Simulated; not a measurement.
# SiO2 (Ima2): the dielectric response by several routes, part 2 of 2

Wanted: ε∞ of SiO2 (Ima2) from perturbation theory, a sum over states and the RPA step of G0W0, with cost.

Linear response on LDA, plane waves, PAW. Known limits of the many-body steps: not at the basis limit.

So far. Step 2 (Response to a homogeneous field): One over ε∞ averages 0.48, above the quarter of exact exchange in PBE0, which should therefore fall short. Step 3 (Independent-particle spectrum): The sum gives ε∞ = 2.23 and 2.25 without local fields.

### Step 4. RPA screening from the G0W0 run

Now the one-shot GW correction: screening in the RPA, then the self-energy of the levels asked for. This step takes PAW set soft_1 files.

This step: G0W0 on LDA, plane waves, PAW; PAW set soft_1.

Contents of input.yaml:

```yaml
crystal:
  lattice:
    - [-5.1085, 3.97895, 2.47825]
    - [5.1085, -3.97895, 2.47825]
    - [5.1085, 3.97895, -2.47825]
  atoms:
    - { symbol: Si, position: [0.8566, 0.60183, 0.45843] }
    - { symbol: Si, position: [0.1434, 0.39817, 0.54157] }
    - { symbol: Si, position: [0.8566, 0.89817, 0.75477] }
    - { symbol: Si, position: [0.1434, 0.10183, 0.24523] }
    - { symbol: O, position: [0.87536, 0.7641, 0.26992] }
    - { symbol: O, position: [0.49418, 0.60544, 0.73008] }
    - { symbol: O, position: [0.87536, 0.10544, 0.61126] }
    - { symbol: O, position: [0.49418, 0.2641, 0.38874] }
    - { symbol: O, position: [0.9661, 0.79157, 0.67453] }
    - { symbol: O, position: [0.11704, 0.29157, 0.32547] }
    - { symbol: O, position: [0.09431, 0.59431, 0.5] }
    - { symbol: O, position: [0.09431, 0.09431, 0.0] }
kpoints:
  mp_grid: { grid: [4, 4, 4] }
hamiltonian:
  xc: lda
  pseudopotentials: { kind: paw, paw: { folder: soft_1 }, xc_functional: pbe }
scf:
  occupations: { method: fixed }
gw:
  n_empty_bands: 1014
  ecut_chi: 170.0
  qp_bands: [v4, c4]
  qp_kpoints: band_edges
  screening: { model: contour_deformation }
```

Run with:

```console
> dft run input.yaml --threads 3 --pin off --max-ram 92160MiB --backend cuda --events-out ev --progress --plain --runs-dir out --devices 1 --max-vram 13GiB
```

Numbers of over 12 decimals in the logs are rounded to 6 here.

Log:

```text
GPUs: using 1 of 1 available (devices: 1).
[...]
GPU FFT provider: cuFFT
GPU libraries: cuBLAS 13.8.2, cuFFT 12.4.0, cuSOLVER 12.3.4
Crystal: 12 atoms, lattice volume = 201.496 Å³
Basis set: ecut = 420 eV, 3965 PW (Γ)
Bands: 44, of which v1, the nominal top of the filled ones, is band 32 counted from 1 (31 counted from 0)
Symmetry: 4 space group operations
[...]
k-points: 18 of 64 (time reversal used)
[...]
0    36      8.7502    -8.7380    -3.9135   -14.7399  0.8501    10.8695    10.8385  root
[...]
17    33      7.0862    -7.9279    -3.4118   -13.1166  0.8615     8.8821     8.8631  root
    17    34      7.1689    -7.0701    -3.2070   -11.9223  0.8654     8.8299     8.8141  root
    17    35      7.8616    -4.7100    -2.6857    -8.6928  0.8823     9.1681     9.1587  root
    17    36      8.0395    -7.7468    -3.4073   -12.9888  0.8588     9.8957     9.8742  root
[key lines of the parts left out:]
SCF converged after 10 iterations
Free energy (F): -6890.542976 eV
Fermi energy:    -0.399585 eV
```

Elapsed: 4.2 min, on 1 × NVIDIA H100 80GB HBM3 (shared by 6 runs) with 3 threads of AMD EPYC 7R13 (Zen 3), shared host; peak memory 5.3 GiB; 7.3 min of CPU time.

This step gave:

| Property | Result |
| --- | --- |
| bands summed | 1046 |
| RPA ε∞ on this mesh (eigenvalues) | 1.965, 2.025, 2.060 |
| plane waves in the screening matrix | 1007 |
| G0W0 gap on the mesh | 8.927 eV |
| k of the valence top | 0, -0.5, -0.5 |
| k of the conduction bottom | 0, 0, 0 |
| starting gap on the mesh | 5.628 eV |
| least direct G0W0 gap on the computed points | 9.248 eV |

The gap on the mesh goes from 5.63 eV to 8.93 eV, a correction of +3.30 eV. Between the two edge states, bare exchange in place of the xc potential would open the gap by 10.20 eV, and correlation takes back 6.90 eV.

Mean over the mesh in bins of 0.25 1/Å. Static inverse dielectric function, diagonal against length of q+G:

length of q+G (Å⁻¹), static inverse dielectric function, diagonal and a bar from the least value:
```
     0.32      0.512 
     0.52      0.537 ##
     0.76      0.573 ####
     1.00      0.618 #######
     1.25      0.664 ##########
     1.51      0.707 ############
     1.75      0.745 ###############
     2.01      0.780 #################
     2.26      0.810 ###################
     2.51      0.835 ####################
     2.75      0.857 ######################
     3.00      0.877 #######################
     3.25      0.894 ########################
     3.50      0.907 #########################
     3.75      0.919 ##########################
     4.00      0.929 ##########################
     4.25      0.938 ###########################
     4.50      0.946 ###########################
     4.75      0.953 ############################
     5.01      0.959 ############################
     5.25      0.965 #############################
     5.50      0.970 #############################
     5.75      0.974 #############################
     6.00      0.978 #############################
     6.25      0.982 ##############################
     6.50      0.985 ##############################
     6.65      0.987 ##############################
```

### Step 5. The values together

Times are wall times on 1 × NVIDIA H100 80GB HBM3 (shared by 6 runs) with 3 threads of AMD EPYC 7R13 (Zen 3), shared host, good to a factor of about two.

| method | mesh | ε∞, low | middle | high | mean | time |
| --- | --- | --- | --- | --- | --- | --- |
| perturbation theory (local fields and xc kernel) | 6×6×6 | 2.03 | 2.09 | 2.13 | 2.08 | 63 s |
| sum over states (no local fields) | 6×6×6 | 2.23 | 2.23 | 2.25 | 2.24 | 1.7 min |
| RPA with local fields, on the GW mesh | 4×4×4 | 1.96 | 2.02 | 2.06 | 2.02 | 4.2 min |

### Step 6. What came out

```yaml
perturbation_theory_local_fields_and_xc_kernel: 2.03, 2.09, 2.13
sum_over_states_no_local_fields: 2.23, 2.23, 2.25
rpa_with_local_fields_on_the_gw_mesh: 1.96, 2.02, 2.06
```

**Reading.** Mean Born effective charge: Si1 3.21, O5 -1.59, O9 -1.58, O11 -1.65 e. The most distinct maxima of the ε₂ (xx) lie at 9.5, 11.6 and 14.3 eV, the highest at 9.5 eV. The loss function (xx) has its highest peak at 22.4 eV. The sum without local fields gives 2.24 in the mean against 2.08 by perturbation theory; local fields lower ε∞ and the xc kernel gives part of it back, though the sum also carries the error of its own mesh. The RPA values on the 4×4×4 mesh average 0.97 times those of perturbation theory (means 2.02 and 2.08). Without the xc kernel RPA should lie a little lower, as the mean does. LDA usually puts the gap too low, which tends to raise ε∞. Ions are clamped, so the lattice part of the static constant is not in these numbers.

[Paths, hosts, dates, memory and timing lines, banners, echoed tables and standing remarks are left out of the program output.]

[Logs are printed without paths, hosts, clocks, repeated set-up lines and the standing remarks that a program may print on its own settings, such as how far it seeks lower states.]

[Runs of the session that timed out or met a known fault of the program may be left out.]

[Cells called generated may have been cut or substituted from an entry of the Crystallography Open Database or the Materials Project.]

[Hosts, paths, dates, database ids (printed as entryN), source tags and the programs' standing remarks are cut or masked in the printed files.]
